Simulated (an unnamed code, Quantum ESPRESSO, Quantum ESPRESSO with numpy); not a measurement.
# Quantum ESPRESSO and the unnamed code on the carriers of LiHF2

Aim: do two plane-wave programs agree on the gap, masses and deformation potentials of LiHF2?

Calculated with Quantum ESPRESSO 7.5 and the unnamed code; DFT LDA, scalar-relativistic, plane waves, GBRV ultrasoft pseudopotentials, in the first sound run; inputs show where later runs differ.

Most raw output is cut from this account.

## 1. Starting point

It takes space group R-3m (No. 166, trigonal). The conventional cell has a = 2.883 Å, b = 2.883 Å, c = 13.018 Å, α = 90.00°, β = 90.00°, γ = 120.00°. Li has 6 F at 1.96 Å nearest. Nearest to H lie 2 F at 1.14 Å. Nearest to F lie 1 H at 1.14 Å and 3 Li at 1.96 Å. Farther neighbours and most contacts between anions are not listed.

## 2. Ground state, Quantum ESPRESSO

The self-consistent density of the unstrained cell, on which its band runs build.

Contents of scf.in:

```
&CONTROL
  calculation = 'scf'
  prefix      = 'x'
  outdir      = './tmp'
  pseudo_dir  = './pseudo'
  tprnfor     = .true.
  tstress     = .true.
/
&SYSTEM
  ibrav       = 0
  nat         = 4
  ntyp        = 3
  ecutwfc     = 45.0
  ecutrho     = 270.0
  occupations = 'fixed'
  nbnd        = 11
/
&ELECTRONS
  conv_thr         = 1.0d-12
  mixing_beta      = 0.7
  electron_maxstep = 100
/
ATOMIC_SPECIES
 Li      6.9400  Li.upf
 H       1.0080  H.upf
 F      18.9984  F.upf
CELL_PARAMETERS angstrom
     1.441544658    0.832276197    4.339390717
    -1.441544658    0.832276197    4.339390717
     0.000000000   -1.664552393    4.339390717
ATOMIC_POSITIONS crystal
 Li     0.000000000   0.000000000   0.000000000
 H      0.500000000   0.500000000   0.500000000
 F      0.412503958   0.412503958   0.412503958
 F      0.587496042   0.587496042   0.587496042
K_POINTS automatic
 9 9 9 0 0 0
```

Launch:

```
OMP_NUM_THREADS=1 mpirun -n 4 pw.x -nk 4 -in scf.in > scf.out
```

Numbers from this step:

* free energy: -1536.6603 eV
* energy per atom: -384.1651 eV
* volume per atom: 7.809 Å³
* pressure: -0.01167 GPa
* gap on the ground-state mesh: 8.202 eV

At this level the gap is 8.20 eV on the k-mesh of the self-consistent run, which can miss the band edges.

## 3. Bands over the whole zone, Quantum ESPRESSO

Transport needs the bands over the whole zone. They are solved at fixed density on 12×12×12 points, with empty bands.

nscf.in, as its differences from scf.in of step 2:

```diff
@@ -1,3 +1,4 @@
 &CONTROL
-  calculation = 'scf'
+  verbosity = 'high'
+  calculation = 'nscf'
   prefix      = 'x'
@@ -5,6 +6,5 @@
   pseudo_dir  = './pseudo'
-  tprnfor     = .true.
-  tstress     = .true.
 /
 &SYSTEM
+  nbnd = 19
   ibrav       = 0
@@ -15,5 +15,6 @@
   occupations = 'fixed'
-  nbnd        = 11
 /
 &ELECTRONS
+  diago_full_acc = .true.
+  diago_thr_init = 1.0d-9
   conv_thr         = 1.0d-12
@@ -36,2 +37,2 @@
 K_POINTS automatic
- 9 9 9 0 0 0
+ 12 12 12 0 0 0
```

Launch:

```
OMP_NUM_THREADS=1 mpirun -n 4 pw.x -nk 4 -in nscf.in > nscf.out
```

This step gave:

```
gap on the band mesh : 8.199 eV
```

## 4. Effective masses, Quantum ESPRESSO

Central differences along 13 directions give the curvature at each extremum. Two step lengths are used, which the caption names.

bands.in, as its differences from nscf.in of step 3:

```diff
@@ -2,3 +2,3 @@
   verbosity = 'high'
-  calculation = 'nscf'
+  calculation = 'bands'
   prefix      = 'x'
@@ -36,3 +36,12 @@
  F      0.587496042   0.587496042   0.587496042
-K_POINTS automatic
- 12 12 12 0 0 0
+K_POINTS crystal
+ 159
+   0.000000000  0.000000000  0.000000000 1
+   0.001835432 -0.001835432  0.000000000 1
+   0.001059687  0.001059687 -0.002119374 1
+   0.005525084  0.005525084  0.005525084 1
+   0.002047158 -0.000548534 -0.001498624 1
+   0.000548534 -0.002047158  0.001498624 1
+   0.005204670  0.002608978  0.003906824 1
+  -0.002608978 -0.005204670 -0.003906824 1
+      [... 151 more points cut here ...]
```

Launch:

```
OMP_NUM_THREADS=1 mpirun -n 4 pw.x -nk 4 -in bands.in > bands.out
```

This step gave:

* gap: 8.198 eV
* least direct gap at the extrema: 8.419 eV

Principal masses from central differences at 0.008 and 0.03 1/Å; none where several bands meet, where no mass tensor could be fitted or where the gap at the point is too small for a parabola; 0.04 and 0.08 1/Å away from Γ, extrapolated to zero step, since the plane-wave count jumps with k. Band extrema:

```tsv
band	point	k1	k2	k3	valleys in the zone	degeneracy	E - E_VBM (eV)	direct gap there (eV)	m1 (m_e)	m2 (m_e)	m3 (m_e)	DOS mass of one valley (m_e)	conductivity mass (m_e)	non-parabolicity (1/eV)
conduction	Γ	0	0	0	1	1	8.198	8.419	0.749	0.749	0.795	0.764	0.764	-
valence	(0.38,0.44,0.44)	0.3784	0.4434	0.4434	6	1	0	9.168	1.86	3.73	32.8	6.1	3.58	-
valence	T	-0.5	-0.5	0.5	1	2	-0.0013	9.071	-	-	-	-	-	-
```

Cartesian directions of the cell. Directional masses, by row:

```tsv
band	point	branch from the edge	offset from the edge (eV)	m along 100 (m_e)	m along 010 (m_e)	m along 001 (m_e)	m along 110 (m_e)	m along 101 (m_e)	m along 011 (m_e)	m along 111 (m_e)
conduction	Γ	1	0	0.749	0.749	0.796	0.749	0.771	0.771	0.764
valence	(0.38,0.44,0.44)	1	0	4.74	2.33	5.08	7.65	9.12	3.86	18.6
valence	(0.38,0.44,0.44)	2	0.0891	2.31	4.33	5.4	1.97	2.23	3.47	1.83
valence	T	1	0	12.1	12	5.62	12.1	14.7	4.14	-
valence	T	2	0	1.71	1.71	5.62	1.71	2.25	3.7	1.79
```

The refined gap is 8.198 eV, 4 meV under the value on the ground-state mesh, which misses an extremum.

## 5. Transport from the interpolated bands, Quantum ESPRESSO

The bands are interpolated by star functions and summed on a fine mesh. With rigid bands and one relaxation time τ, the Seebeck coefficient is free of τ and the conductivities scale with it.

This step: DFT LDA, scalar-relativistic, plane waves, GBRV ultrasoft pseudopotentials (Quantum ESPRESSO with numpy post-processing).

Numbers from this step:

| Item | Value |
| --- | --- |
| hole density-of-states mass at 300 K | 12.8 m_e, all valleys |
| electron density-of-states mass at 300 K | 0.762 m_e, all valleys; rough where light |
| gap used | 8.198 eV |

Mean of the diagonal. The Seebeck coefficient by n-type doping:

```tsv
n-type doping (cm^-3)	300 K (μV/K)	600 K (μV/K)	900 K (μV/K)
1.0e17	-655	-746	-800
1.0e18	-457	-548	-602
3.0e18	-364	-453	-508
1.0e19	-263	-351	-405
3.0e19	-176	-259	-312
1.0e20	-97.8	-167	-215
3.0e20	-51.5	-98.1	-136
1.0e21	-24.7	-49.2	-72.4
```

Mean of the diagonal. Seebeck coefficient against p-type doping:

```tsv
p-type doping (cm^-3)	300 K (μV/K)	600 K (μV/K)	900 K (μV/K)
1.0e17	995	1080	1126
1.0e18	797	881	928
3.0e18	702	787	833
1.0e19	599	683	729
3.0e19	504	588	635
1.0e20	401	485	531
3.0e20	308	390	436
1.0e21	209	289	334
```

Settings: bands on 12×12×12 points, 1086 star functions (5 a point), sums on 81×81×81; no shift of the gap.

## 6. Deformation potentials, Quantum ESPRESSO

Levels of different cells share no zero. Differences between bands need none; single edges are taken against the potential at the nuclei and a deep semicore band.

This step gave:

| Item | Value |
| --- | --- |
| modulus for uniform scaling (Voigt) | 71.2 GPa |
| conduction volume potential | -2.08 eV, from the deepest semicore band |
| valence volume potential | 2.769 eV, from the deepest semicore band |
| longitudinal constants | 87.5, 87.5, 249.9 GPa, along x, y and z of the run's Cartesian frame, ions relaxed |
| effective acoustic potentials | 2.18, 4.21 eV, electrons and holes, as the scattering model takes them: the volume part, with a shear part where a uniaxial potential or b and d were obtained; below cubic symmetry the r.m.s. over the strain directions that were run, each counted once |
| bulk modulus | 56.2 GPa |
| volume deformation potential of the gap | -4.849 eV, dE_gap/dlnV |
| pressure coefficient of the gap | 79.5 meV/GPa |

Central differences at +-0.01; hydro per unit volume strain; mean over a degenerate set; potential at the nuclei: smooth potential under a Gaussian of 0.2 Å, mean over atoms; neither reference gives absolute potentials. Deformation, by row:

```tsv
strain	band	point	kx (Å⁻¹)	ky (Å⁻¹)	kz (Å⁻¹)	dE/d(strain), from the electrostatic potential at the nuclei (eV)	the same from the deepest semicore band (eV)	lowest branch less the mean (eV)	highest branch less the mean (eV)
hydro	conduction	Γ	0	0	0	-4.718	-2.08	-	-
hydro	valence	(0.38,0.44,0.44)	0.142	0.082	-0.611	0.131	2.769	-	-
xx	conduction	Γ	0	0	0	-5.081	-3.085	-	-
xx	valence	(0.38,0.44,0.44)	0.142	0.082	-0.611	-0.177	1.819	-	-
xx	valence	(0.38,0.44,0.44)	0	-0.164	-0.611	-1.861	0.135	-	-
zz	conduction	Γ	0	0	0	-3.992	-0.077	-	-
zz	valence	(0.38,0.44,0.44)	0.142	0.082	-0.611	1.846	5.762	-	-
```

One per cent more volume, by uniform scaling, moves the gap of 8.20 eV by -48 meV.

## 7. Zone-centre phonons and dielectric response, Quantum ESPRESSO

Polar scattering is set by the two dielectric constants and the longitudinal optical modes, which linear response at the zone centre gives.

This step: DFT LDA, scalar-relativistic, plane waves, GBRV ultrasoft pseudopotentials (Quantum ESPRESSO 7.5).

Contents of ph.in:

```
phonons
&INPUTPH
  prefix = 'x'
  outdir = './tmp'
  fildyn = 'g.dyn'
  tr2_ph = 1.0d-16
  epsil  = .true.
/
0.000000000 0.000000000 0.000000000
```

scf.in is that of step 2.

Launch:

```
OMP_NUM_THREADS=1 mpirun -n 4 ph.x -nk 4 -in ph.in > ph.out
```

ε∞:

```
1.89 0.00 0.00
0.00 1.89 0.00
0.00 0.00 2.18
```

Born charge (rows field, columns displacement), before the sum rule (e), principal values of the symmetric part by kind of site:

```tsv
atom	atoms with these values	low	middle	high	mean
Li1	1	1.06	1.06	1.06	1.06
H2	1	0.41	0.41	1.96	0.92
F3	2	-1.51	-0.73	-0.73	-0.99
```

In full for Li1:

```
1.06 0.00 0.00
0.00 1.06 0.00
0.00 0.00 1.06
```

Normalised displacements of the dynamical-matrix file; no sum rule. Modes at Γ, with each element's share of the kinetic energy (negative means imaginary):

```tsv
mode	frequency (cm⁻¹)	symmetry	Li %	H %	F %
1	-15.6	E_u L_3' I	15	2	83
2	-15.6	E_u L_3' I	15	2	83
3	-13.3	A_2u L_2' I	15	2	83
4	171.5	E_g L_3 R	0	0	100
5	171.5	E_g L_3 R	0	0	100
6	342.6	E_u L_3' I	85	0	15
7	342.6	E_u L_3' I	85	0	15
8	387.2	A_2u L_2' I	83	0	16
9	687.9	A_1g L_1 R	0	0	100
10	1098.7	E_u L_3' I	0	97	3
11	1098.7	E_u L_3' I	0	97	3
12	2019.2	A_2u L_2' I	1	97	1
```

Displacements in mode 1 (-15.6 cm⁻¹), the largest set to 1:
```
Li1 1.00 0.00 0.00
H2  1.00 0.00 0.00
F3  1.00 0.00 0.00
F4  1.00 0.00 0.00
```

Displacements in mode 3 (-13.3 cm⁻¹), the largest set to 1:
```
Li1  0.00  0.00 -1.00
H2   0.00  0.00 -1.00
F3   0.00  0.00 -1.00
F4   0.00  0.00 -1.00
```

The three lowest modes stand at up to 16 cm⁻¹ in size, where pure translations would give zero.

## 8. Modes, infrared intensities and the static constant, Quantum ESPRESSO

The dynamical matrix is diagonalised with the sum rule, and the modes' dipoles give the ionic part of the static constant.

Contents of dynmat.in:

```
&INPUT
  fildyn = 'g.dyn'
  asr    = 'simple'
  fileig = 'dynmat.eig'
  lperm  = .true.
/
```

Launch:

```
dynmat.x -in dynmat.in > dynmat.out
```

Unit eigenvectors of the mass-weighted matrix after the sum rule; no LO-TO term. The modes at Γ (shares of kinetic energy by element, %):

```tsv
mode	frequency (cm⁻¹)	symmetry	Li %	H %	F %
1	0.0	E_u L_3' I	15	2	83
2	0.0	E_u L_3' I	15	2	83
3	0.0	A_2u L_2' I	15	2	83
4	172.1	E_g L_3 R	0	0	100
5	172.1	E_g L_3 R	0	0	100
6	343.2	E_u L_3' I	85	0	15
7	343.2	E_u L_3' I	85	0	15
8	387.5	A_2u L_2' I	83	0	16
9	688.0	A_1g L_1 R	0	0	100
10	1098.8	E_u L_3' I	0	97	3
11	1098.8	E_u L_3' I	0	97	3
12	2019.2	A_2u L_2' I	1	97	1
```

Displacements in mode 5 (172.1 cm⁻¹), the largest set to 1:
```
Li1  0.00  0.00  0.00
H2   0.00  0.00  0.00
F3   1.00  0.17  0.00
F4  -1.00 -0.17  0.00
```

Displacements in mode 8 (387.5 cm⁻¹), the largest set to 1:
```
Li1  0.00  0.00  1.00
H2   0.00  0.00  0.19
F3   0.00  0.00 -0.19
F4   0.00  0.00 -0.19
```

Each mode apart, no LO-TO term. Lines of the infrared spectrum (strongest = 100):

```tsv
position (cm⁻¹)	lines merged	label	IR intensity, relative
172	2	E_g L_3 R	0.0
343	2	E_u L_3' I	10
388	1	A_2u L_2' I	13
688	1	A_1g L_1 R	0.0
1099	2	E_u L_3' I	10
2019	1	A_2u L_2' I	100
```

ε₀ (ions relaxed, fixed cell):

```
4.66 0.00 0.00
0.00 4.66 0.00
0.00 0.00 8.65
```

The highest mode in this list at Γ, 2019.2 cm⁻¹, is mostly motion of H (97 % of the kinetic energy). The strongest infrared line lies at 2019 cm⁻¹ (A_2u L_2' I), followed by 388 (A_2u L_2' I) and 1099 (E_u L_3' I).

## 9. Bands over the whole zone, the unnamed code

This step: DFT LDA, scalar-relativistic, plane waves, PAW (unnamed code).

Contents of input.yaml:

```yaml
crystal:
  lattice:
    - [1.4415446583, 0.8322761967, 4.339390717]
    - [-1.4415446583, 0.8322761967, 4.339390717]
    - [0.0, -1.6645523928, 4.3393907171]
  atoms:
    - { symbol: Li, position: [0.0, 0.0, 0.0] }
    - { symbol: H, position: [0.5, 0.5, 0.5] }
    - { symbol: F, position: [0.4126545193, 0.4126545193, 0.4126545193] }
    - { symbol: F, position: [0.5873454807, 0.5873454807, 0.5873454807] }
kpoints:
  mp_grid: { grid: [9, 9, 9] }
  band_path:
    path:
      - [[0.0, 0.0, 0.0], [0.5, 0.5, 0.5], [0.80880962, 0.19119038, 0.5]]
      - [[0.5, -0.19119038, 0.19119038], [0.5, 0.0, 0.0], [0.0, 0.0, 0.0], [0.34559519, -0.34559519, 0.0]]
      - [[0.65440481, 0.0, 0.34559519], [0.5, 0.0, 0.5], [0.0, 0.0, 0.0]]
    npoints: 8
hamiltonian:
  xc: lda
scf:
  occupations: { method: gaussian, width: 0.01 }
  n_extra_bands: 10
output:
  eigenvalues: true
  boltztrap: { nscf_kmesh: [12, 12, 12] }
checkpoint:
  read: start.run
  write: ck
  compress: false
  write_wavefunctions: false
  write_every: 100000
```

Launch:

```
dft run input.yaml --threads 4 --pin off --max-ram 9216MiB --backend cpu --events-out ev --progress --plain --runs-dir out
```

Elapsed: 1.6 s, on 4 threads; peak memory 0.31 GiB; 5.7 s of CPU time.

Numbers from this step:

```
free energy                         : -1808.7786 eV
energy per atom                     : -452.1947 eV
gap on the ground-state mesh        : 8.250 eV
direct gap on the ground-state mesh : 8.465 eV
```

Electronic bands along the path, in eV, zero at the Fermi level of the run; v1 is the highest filled band, c1 the lowest empty one:

```tsv
point	v4	v3	v2	v1	c1
Γ	-4.52	-4.45	-4.34	-4.34	4.12
halfway	-4.64	-4.64	-4.20	-4.20	4.60
T	-4.72	-4.72	-4.12	-4.12	4.98
halfway	-5.88	-5.20	-4.69	-4.37	6.77
H2	-6.16	-5.81	-5.14	-4.73	9.85
jump to H0	-6.16	-5.81	-5.14	-4.73	9.85
halfway	-5.63	-5.40	-5.31	-4.61	8.53
L	-5.80	-4.95	-4.76	-4.71	7.61
halfway	-5.14	-4.75	-4.54	-4.52	5.71
Γ	-4.52	-4.45	-4.34	-4.34	4.12
halfway	-5.66	-4.87	-4.71	-4.46	6.33
S0	-6.07	-5.51	-5.48	-4.67	10.11
jump to S2	-6.07	-5.51	-5.48	-4.67	10.11
halfway	-5.77	-5.61	-5.32	-4.49	9.65
F	-5.86	-5.38	-5.31	-4.29	9.45
halfway	-5.35	-5.02	-4.71	-4.25	6.10
Γ	-4.52	-4.45	-4.34	-4.34	4.12
```

On this path the gap is indirect, 8.25 eV, with the valence top at T and the conduction bottom at Γ. The least direct gap is 8.46 eV.

## 10. Effective masses, the unnamed code

input.yaml, the sections that differ from step 9:

```yaml
kpoints:
  mp_grid: { grid: [9, 9, 9] }
output:
  eigenvalues: true
  eigenstates:
    kpoints:
      - [0.0, 0.0, 0.0]
      - [0.001835432, -0.001835432, 0.0]
      - [0.001059687, 0.001059687, -0.002119374]
      - [0.005525084, 0.005525084, 0.005525084]
      - [0.002047158, -0.000548534, -0.001498624]
      - [0.000548534, -0.002047158, 0.001498624]
      - [0.00520467, 0.002608978, 0.003906824]
      - [-0.002608978, -0.00520467, -0.003906824]
      [... 151 more points cut here ...]
# crystal, hamiltonian, scf, checkpoint: as in step 9
```

It took 1.4 s on 4 threads; peak memory 0.3 GiB; 4.8 s of CPU time.

Numbers from this step:

```
gap                             : 8.247 eV
least direct gap at the extrema : 8.465 eV
```

Principal masses from central differences at 0.008 and 0.03 1/Å; none where several bands meet, where no mass tensor could be fitted or where the gap at the point is too small for a parabola. Band extrema:

```tsv
band	point	k1	k2	k3	valleys in the zone	degeneracy	E - E_VBM (eV)	direct gap there (eV)	m1 (m_e)	m2 (m_e)	m3 (m_e)	DOS mass of one valley (m_e)	conductivity mass (m_e)	non-parabolicity (1/eV)
conduction	Γ	0	0	0	1	1	8.247	8.465	0.753	0.753	0.811	0.772	0.771	-
valence	(0.38,0.44,0.44)	0.3784	0.4432	0.4432	6	1	0	9.204	1.87	3.8	33.7	6.21	3.63	-
valence	T	-0.5	-0.5	-0.5	1	2	-0.0012	9.106	-	-	-	-	-	-
```

(Continued in part 2 of 2.)

[Launcher and loader lines and one remark on files are left out of these logs.]

[Logs are printed without paths, hosts, clocks, repeated set-up lines and the standing remarks that a program may print on its own settings, such as how far it seeks lower states.]

[Hosts, paths, dates, database ids (printed as entryN), source tags and the programs' standing remarks are cut or masked in the printed files.]
